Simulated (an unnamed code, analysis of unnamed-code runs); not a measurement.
# Preparing SrCl2 (Fm-3m) as a host crystal, part 3 of 3

Aim: the runs on the perfect crystal SrCl2 (Fm-3m) that a defect calculation needs first.

unnamed code; plane-wave PAW DFT, LDA; single point of the host's primitive cell on a dense mesh (the session's first sound run).

So far: Starting point; Primitive cell on a dense mesh; Self-consistent run; Defect free supercell relaxed from its symmetric sites.

### Step 5. Defect free supercell relaxed from displaced atoms

This step: plane-wave PAW DFT, LDA; relaxation of the defect-free supercell from random displacements, a test of the host's stability (unnamed code).

Contents of pristine.rattled/input.yaml:

```yaml
crystal:
  lattice:
    - [0.0, 10.2028766363, 10.2028766363]
    - [10.2028766363, 0.0, 10.2028766363]
    - [17.0047943938, 17.0047943938, 0.0]
  atoms:
    - { symbol: Sr, position: [0.0, 0.0, 0.0] }
    - { symbol: Cl, position: [0.25, 0.25, 0.15] }
    - { symbol: Cl, position: [0.0833333333, 0.0833333333, 0.05] }
    - { symbol: Sr, position: [0.0, 0.0, 0.2] }
    - { symbol: Cl, position: [0.25, 0.25, 0.35] }
    - { symbol: Cl, position: [0.0833333333, 0.0833333333, 0.25] }
    - { symbol: Sr, position: [0.0, 0.0, 0.4] }
    - { symbol: Cl, position: [0.25, 0.25, 0.55] }
    - { symbol: Cl, position: [0.0833333333, 0.0833333333, 0.45] }
    - { symbol: Sr, position: [0.0, 0.0, 0.6] }
    - { symbol: Cl, position: [0.25, 0.25, 0.75] }
    - { symbol: Cl, position: [0.0833333333, 0.0833333333, 0.65] }
    - { symbol: Sr, position: [0.0, 0.0, 0.8] }
    - { symbol: Cl, position: [0.25, 0.25, 0.95] }
    - { symbol: Cl, position: [0.0833333333, 0.0833333333, 0.85] }
    - { symbol: Sr, position: [0.0, 0.3333333333, 0.0] }
    - { symbol: Cl, position: [0.25, 0.5833333333, 0.15] }
    - { symbol: Cl, position: [0.0833333333, 0.4166666667, 0.05] }
    - { symbol: Sr, position: [0.0, 0.3333333333, 0.2] }
    - { symbol: Cl, position: [0.25, 0.5833333333, 0.35] }
    - { symbol: Cl, position: [0.0833333333, 0.4166666667, 0.25] }
    - { symbol: Sr, position: [0.0, 0.3333333333, 0.4] }
    - { symbol: Cl, position: [0.25, 0.5833333333, 0.55] }
    - { symbol: Cl, position: [0.0833333333, 0.4166666667, 0.45] }
    - { symbol: Sr, position: [0.0, 0.3333333333, 0.6] }
    - { symbol: Cl, position: [0.25, 0.5833333333, 0.75] }
    - { symbol: Cl, position: [0.0833333333, 0.4166666667, 0.65] }
    - { symbol: Sr, position: [0.0, 0.3333333333, 0.8] }
    - { symbol: Cl, position: [0.25, 0.5833333333, 0.95] }
    - { symbol: Cl, position: [0.0833333333, 0.4166666667, 0.85] }
[... 99 atom lines left out ...]
    - { symbol: Sr, position: [0.6666666667, 0.6666666667, 0.6] }
    - { symbol: Cl, position: [0.9166666667, 0.9166666667, 0.75] }
    - { symbol: Cl, position: [0.75, 0.75, 0.65] }
    - { symbol: Sr, position: [0.6666666667, 0.6666666667, 0.8] }
    - { symbol: Cl, position: [0.9166666667, 0.9166666667, 0.95] }
    - { symbol: Cl, position: [0.75, 0.75, 0.85] }
basis:
  ecutwfc: 420
  xc_grid: 2
hamiltonian:
  xc: lda
kpoints:
  mp_grid: { grid: [1, 1, 1] }
scf:
  occupations: { method: fermi_dirac, width: 0.01 }
  max_iter: 80
output:
  forces: true
relax:
  f_tol: 0.01
  max_steps: 120
  random_displacement: { amplitude: 0.08, seed: 57 }
checkpoint:
  write: "../pristine.rattled.run"
  compress: false
  write_wavefunctions: false
  write_every: 100000
```

Command:

```console
$ dft run input.yaml --threads 4 --pin off --max-ram 15073MiB --backend cpu --events-out ev --progress --plain --runs-dir out
```

Numbers of over 12 decimals in the logs are rounded to 6 here.

The program printed:

```text
[...]
Crystal: 135 atoms, lattice volume = 3540.354 Å³
Basis set: ecut = 420 eV, 69141 PW (Γ), exchange–correlation on 200×200×324 points (8 copies of the dense FFT grid, shifted against one another)
Bands: 675, of which v1, the nominal top of the filled ones, is band 540 counted from 1 (539 counted from 0)
Symmetry: 1 space group operations
k-points: 1
[...]
SCF iter   1: F=—  HF=-249302.934597 eV  |F-HF|=—  |Δ(HF+E_count)|=         —  Δρ=6.40e-3  dr2=1.43e0  ethr=1.77e-3  ⟨swp⟩=12.0  Hψ=4017  notcnv=0  defer=20
[...]
SCF iter   7: F=-249302.505929 eV  HF=-249302.505929 eV  |F-HF|=6.17e-9  |Δ(HF+E_count)|=   2.43e-6  Δρ=2.23e-6  dr2=1.57e-7  ethr=2.31e-10  ⟨swp⟩=4.0  Hψ=1784  notcnv=0
SCF 1 converged in 7 iterations: F = -249302.505929 eV  dr2 = 1.57e-7
[...]
relax step   1: F+E_penalty+E_count = -249302.50592862 eV  Δ(F+E_penalty+E_count) = +0.000e0 eV  max|allowed force component| = 5.646e-1 eV/Å  Δτ_max = 0.0000 Å  (7 SCF iters, dr2 threshold 2.50e-6 eV, accepted)
[... the SCF cycles and remarks between the steps are left out from here to the last step ...]
relax step   2: F+E_penalty+E_count = -249303.84874372 eV  Δ(F+E_penalty+E_count) = -1.343e0 eV  max|allowed force component| = 3.420e-1 eV/Å  Δτ_max = 0.1524 Å  (6 SCF iters, dr2 threshold 1.99e-5 eV, accepted)
relax step   3: F+E_penalty+E_count = -249304.22983048 eV  Δ(F+E_penalty+E_count) = -3.811e-1 eV  max|allowed force component| = 1.655e-2 eV/Å  Δτ_max = 0.0764 Å  (6 SCF iters, dr2 threshold 7.31e-6 eV, accepted)
relax step   4: F+E_penalty+E_count = -249304.22983083 eV  Δ(F+E_penalty+E_count) = -3.584e-7 eV  max|allowed force component| = 1.657e-2 eV/Å  Δτ_max = 0.0000 Å  (3 SCF iters, accepted)
SCF iter   1: F=—  HF=-249304.230314 eV  |F-HF|=—  |Δ(HF+E_count)|=         —  Δρ=1.81e-4  dr2=1.92e-3  ethr=2.00e-6  ⟨swp⟩=5.0  Hψ=1551  notcnv=0  defer=126
[...]
SCF iter   5: F=-249304.230923 eV  HF=-249304.230923 eV  |F-HF|=2.07e-9  |Δ(HF+E_count)|=   1.62e-8  Δρ=6.87e-7  dr2=2.36e-8  ethr=9.26e-12  ⟨swp⟩=4.0  Hψ=2029  notcnv=0
SCF 5 converged in 5 iterations: F = -249304.230923 eV  dr2 = 2.36e-8
relax step   5: F+E_penalty+E_count = -249304.23092316 eV  Δ(F+E_penalty+E_count) = -1.092e-3 eV  max|allowed force component| = 1.339e-3 eV/Å  Δτ_max = 0.0051 Å  (5 SCF iters, accepted)
SCF converged after 5 iterations
Free energy (F): -249304.230923 eV
[...]
Internal energy: -249304.230923 eV  (E = F + TS)
E sigma→0 (E₀):  -249304.230923 eV
Fermi energy:    6.116900 eV
[...]
--- Forces (eV/Å), atoms counted from 1 ---
  atom   1  Sr     0.00055937    -0.00033895     0.00028164
  atom   2  Cl    -0.00030519    -0.00068619    -0.00001295
  atom   3  Cl    -0.00008165    -0.00034468     0.00049494
  atom   4  Sr     0.00086100     0.00013450     0.00005619
  atom   5  Cl    -0.00069414    -0.00042932     0.00047312
  atom   6  Cl    -0.00062919    -0.00015500    -0.00014098
  atom   7  Sr     0.00060084     0.00060865    -0.00065800
  atom   8  Cl    -0.00004980     0.00000339     0.00028256
  atom   9  Cl    -0.00006372    -0.00021234    -0.00024147
  atom  10  Sr    -0.00007772    -0.00067645    -0.00001539
  atom  11  Cl     0.00047136     0.00010585    -0.00057799
  atom  12  Cl     0.00022118     0.00064673    -0.00035082
  atom  13  Sr     0.00001275    -0.00050510     0.00014162
  atom  14  Cl     0.00004267     0.00010866    -0.00043429
  atom  15  Cl     0.00024709     0.00025132    -0.00004870
  atom  16  Sr     0.00057728     0.00051232    -0.00016073
  atom  17  Cl    -0.00019517    -0.00029208     0.00043570
  atom  18  Cl    -0.00033262    -0.00038633     0.00078539
  atom  19  Sr     0.00109530     0.00080071    -0.00063354
  atom  20  Cl    -0.00079610    -0.00010936     0.00001049
  atom  21  Cl    -0.00059736     0.00029468     0.00056129
  atom  22  Sr     0.00053644     0.00012718    -0.00051088
  atom  23  Cl    -0.00023430     0.00008540    -0.00003411
  atom  24  Cl    -0.00086474    -0.00007027    -0.00001373
  atom  25  Sr    -0.00051686    -0.00026986     0.00000765
  atom  26  Cl     0.00036398     0.00007745     0.00014718
  atom  27  Cl     0.00033112    -0.00018706    -0.00039073
  atom  28  Sr    -0.00005615    -0.00026699     0.00003606
  atom  29  Cl     0.00027186     0.00065775     0.00032289
  atom  30  Cl     0.00037895     0.00003105     0.00008654
  atom  31  Sr     0.00016822    -0.00059508    -0.00007634
  atom  32  Cl    -0.00100002    -0.00056541     0.00026668
  atom  33  Cl    -0.00035858    -0.00001942     0.00021122
  atom  34  Sr     0.00116541     0.00037085    -0.00107028
  atom  35  Cl    -0.00021306    -0.00018323     0.00027459
  atom  36  Cl    -0.00049115     0.00031079     0.00018162
  atom  37  Sr     0.00109767     0.00077126    -0.00022051
  atom  38  Cl     0.00022813     0.00010958     0.00010728
  atom  39  Cl    -0.00032467    -0.00001162     0.00000528
  atom  40  Sr    -0.00035732     0.00017304     0.00052818
[...]
atom 124  Sr     0.00065186     0.00021928    -0.00050518
  atom 125  Cl    -0.00068443    -0.00048480    -0.00036139
  atom 126  Cl    -0.00044437    -0.00006504     0.00030577
  atom 127  Sr     0.00015228    -0.00004950    -0.00021180
  atom 128  Cl    -0.00016214     0.00010476    -0.00026218
  atom 129  Cl    -0.00041887    -0.00024561    -0.00031315
  atom 130  Sr     0.00009766    -0.00035586     0.00014553
  atom 131  Cl    -0.00022827     0.00051001    -0.00001603
  atom 132  Cl    -0.00071703    -0.00003643    -0.00047878
  atom 133  Sr    -0.00003547     0.00050445    -0.00009578
  atom 134  Cl     0.00032274     0.00024054    -0.00013653
  atom 135  Cl     0.00021431     0.00007370     0.00001343
  max |Σ_I F_I| component: 2.82e-5 eV/Å
--- Relaxed structure (5 steps of the walk, 5 accepted, 0 SCFs on fresh bases) ---
  F+E_penalty+E_count = -249304.23092316 eV   max|allowed force component| = 1.339e-3 eV/Å
  atoms:
    - { symbol: Sr, position: [6.380064206689163e-5, 0.000200, -0.000288] }
    - { symbol: Cl, position: [0.250077, 0.250236, 0.149719] }
    - { symbol: Cl, position: [0.083391, 0.083526, 0.049726] }
    - { symbol: Sr, position: [4.956093341322663e-5, 0.000229, 0.199716] }
    - { symbol: Cl, position: [0.250035, 0.250248, 0.349730] }
    - { symbol: Cl, position: [0.083389, 0.083588, 0.249715] }
    - { symbol: Sr, position: [6.868032806686203e-5, 0.000259, 0.399703] }
    - { symbol: Cl, position: [0.250047, 0.250219, 0.549716] }
    - { symbol: Cl, position: [0.083406, 0.083570, 0.449719] }
    - { symbol: Sr, position: [6.271757390565697e-5, 0.000231, 0.599720] }
    - { symbol: Cl, position: [0.250086, 0.250216, 0.749698] }
    - { symbol: Cl, position: [0.083387, 0.083576, 0.649712] }
    - { symbol: Sr, position: [6.747228763221889e-5, 0.000219, 0.799711] }
    - { symbol: Cl, position: [0.250058, 0.250240, 0.949707] }
    - { symbol: Cl, position: [0.083397, 0.083551, 0.849709] }
    - { symbol: Sr, position: [7.404800636728881e-5, 0.333539, -0.000297] }
    - { symbol: Cl, position: [0.250048, 0.583559, 0.149719] }
    - { symbol: Cl, position: [0.083386, 0.416862, 0.049734] }
    - { symbol: Sr, position: [6.422366703748295e-5, 0.333558, 0.199704] }
    - { symbol: Cl, position: [0.250029, 0.583598, 0.349714] }
    - { symbol: Cl, position: [0.083362, 0.416900, 0.249725] }
    - { symbol: Sr, position: [4.842160319704081e-5, 0.333572, 0.399720] }
    - { symbol: Cl, position: [0.250035, 0.583584, 0.549720] }
    - { symbol: Cl, position: [0.083354, 0.416928, 0.449735] }
    - { symbol: Sr, position: [4.345968244809373e-5, 0.333581, 0.599724] }
    - { symbol: Cl, position: [0.250057, 0.583543, 0.749719] }
    - { symbol: Cl, position: [0.083396, 0.416902, 0.649716] }
    - { symbol: Sr, position: [7.699282475254199e-5, 0.333554, 0.799711] }
    - { symbol: Cl, position: [0.250042, 0.583557, 0.949706] }
    - { symbol: Cl, position: [0.083395, 0.416882, 0.849713] }
    - { symbol: Sr, position: [5.5669153823101336e-5, 0.666865, -0.000271] }
    - { symbol: Cl, position: [0.250040, 0.916907, 0.149735] }
    - { symbol: Cl, position: [0.083380, 0.750210, 0.049725] }
    - { symbol: Sr, position: [5.5606719067902155e-5, 0.666894, 0.199705] }
    - { symbol: Cl, position: [0.250062, 0.916913, 0.349709] }
    - { symbol: Cl, position: [0.083356, 0.750247, 0.249711] }
    - { symbol: Sr, position: [5.200421126944077e-5, 0.666920, 0.399699] }
    - { symbol: Cl, position: [0.250065, 0.916889, 0.549713] }
    - { symbol: Cl, position: [0.083367, 0.750257, 0.449721] }
    - { symbol: Sr, position: [3.968295657447163e-5, 0.666922, 0.599720] }
    - { symbol: Cl, position: [0.250064, 0.916883, 0.749706] }
    - { symbol: Cl, position: [0.083377, 0.750234, 0.649733] }
    - { symbol: Sr, position: [4.819529193900163e-5, 0.666893, 0.799731] }
    - { symbol: Cl, position: [0.250053, 0.916885, 0.949708] }
    - { symbol: Cl, position: [0.083394, 0.750211, 0.849721] }
    - { symbol: Sr, position: [0.333375, 0.000219, -0.000275] }
    - { symbol: Cl, position: [0.583376, 0.250240, 0.149713] }
    - { symbol: Cl, position: [0.416713, 0.083579, 0.049710] }
    - { symbol: Sr, position: [0.333403, 0.000247, 0.199700] }
    - { symbol: Cl, position: [0.583379, 0.250247, 0.349709] }
    - { symbol: Cl, position: [0.416728, 0.083570, 0.249726] }
    - { symbol: Sr, position: [0.333409, 0.000233, 0.399705] }
    - { symbol: Cl, position: [0.583389, 0.250238, 0.549702] }
    - { symbol: Cl, position: [0.416729, 0.083565, 0.449713] }
    - { symbol: Sr, position: [0.333404, 0.000213, 0.599710] }
    - { symbol: Cl, position: [0.583385, 0.250235, 0.749717] }
    - { symbol: Cl, position: [0.416725, 0.083559, 0.649711] }
    - { symbol: Sr, position: [0.333398, 0.000210, 0.799715] }
    - { symbol: Cl, position: [0.583392, 0.250243, 0.949713] }
    - { symbol: Cl, position: [0.416692, 0.083564, 0.849739] }
    - { symbol: Sr, position: [0.333401, 0.333565, -0.000293] }
[...]
- { symbol: Sr, position: [0.333388, 0.333573, 0.199723] }
[...]
- { symbol: Sr, position: [0.333377, 0.333574, 0.399718] }
[...]
- { symbol: Sr, position: [0.333390, 0.333560, 0.599704] }
[...]
- { symbol: Sr, position: [0.333398, 0.333552, 0.799706] }
[...]
- { symbol: Sr, position: [0.333393, 0.666884, -0.000297] }
[...]
- { symbol: Sr, position: [0.333373, 0.666905, 0.199709] }
[...]
- { symbol: Sr, position: [0.333374, 0.666917, 0.399718] }
[...]
- { symbol: Sr, position: [0.333379, 0.666894, 0.599736] }
[...]
- { symbol: Sr, position: [0.333410, 0.666875, 0.799710] }
[...]
- { symbol: Sr, position: [0.666736, 0.000227, -0.000292] }
[...]
- { symbol: Sr, position: [0.666735, 0.000221, 0.199707] }
[...]
- { symbol: Sr, position: [0.666728, 0.000237, 0.399703] }
[...]
- { symbol: Sr, position: [0.666722, 0.000245, 0.599713] }
[...]
- { symbol: Sr, position: [0.666715, 0.000233, 0.799725] }
[...]
- { symbol: Sr, position: [0.666725, 0.333559, -0.000281] }
[...]
- { symbol: Sr, position: [0.666731, 0.333575, 0.199693] }
[...]
- { symbol: Sr, position: [0.666726, 0.333564, 0.399702] }
[...]
- { symbol: Sr, position: [0.666720, 0.333559, 0.599724] }
[...]
- { symbol: Sr, position: [0.666732, 0.333566, 0.799723] }
    - { symbol: Cl, position: [0.916727, 0.583545, 0.949727] }
    - { symbol: Cl, position: [0.750072, 0.416903, 0.849729] }
    - { symbol: Sr, position: [0.666714, 0.666905, -0.000288] }
    - { symbol: Cl, position: [0.916703, 0.916910, 0.149712] }
    - { symbol: Cl, position: [0.750041, 0.750229, 0.049725] }
    - { symbol: Sr, position: [0.666707, 0.666895, 0.199719] }
    - { symbol: Cl, position: [0.916733, 0.916928, 0.349708] }
    - { symbol: Cl, position: [0.750038, 0.750224, 0.249726] }
    - { symbol: Sr, position: [0.666718, 0.666884, 0.399726] }
    - { symbol: Cl, position: [0.916726, 0.916930, 0.549708] }
    - { symbol: Cl, position: [0.750062, 0.750241, 0.449717] }
    - { symbol: Sr, position: [0.666747, 0.666894, 0.599714] }
    - { symbol: Cl, position: [0.916703, 0.916911, 0.749719] }
    - { symbol: Cl, position: [0.750041, 0.750267, 0.649729] }
    - { symbol: Sr, position: [0.666722, 0.666909, 0.799713] }
    - { symbol: Cl, position: [0.916735, 0.916878, 0.949704] }
    - { symbol: Cl, position: [0.750053, 0.750226, 0.849723] }
```

It took 3.8 min on 4 threads of Arm Neoverse V2, shared host; peak memory 5 GiB; 15 min of CPU time.

Step by step:

| step | energy less that of the first step (eV) | largest force component (eV/Å) |
| --- | --- | --- |
| 1 | 0.0000 | 0.5646 |
| 2 | -1.3428 | 0.3420 |
| 3 | -1.7239 | 0.0165 |
| 4 | -1.7239 | 0.0166 |
| 5 | -1.7250 | 0.0013 |

The relaxation ends 13 meV an atom lower than the displaced start, with a largest force component of 0.0013 eV/Å.

### Step 6. Results

| Item | Value |
| --- | --- |
| supercell relaxed in its symmetry less the displaced and relaxed one | 0.000 eV |
| energy an atom at the zone centre alone less that on the dense mesh | 0.000 eV |

**Reading.** Step 5: The energy fell by 1.725 eV from the randomly displaced start; the atoms end within 0.005 Å of the sites as typed, once the mean shift is taken out. The displaced cell ends within 0.01 eV of the symmetric one relaxed in its symmetry, so no lower structure shows in this supercell. All at zero temperature.

[Logs are printed without paths, hosts, clocks, repeated set-up lines and the standing remarks that a program may print on its own settings, such as how far it seeks lower states.]

[Hosts, paths, dates, database ids (printed as entryN), source tags and the programs' standing remarks are cut or masked in the printed files.]

[Runs of the host that timed out are not shown.]

[For some hosts the program warned that the k-mesh of the response run may be too coarse for force constants and the static dielectric constant; such warnings are not always shown.]
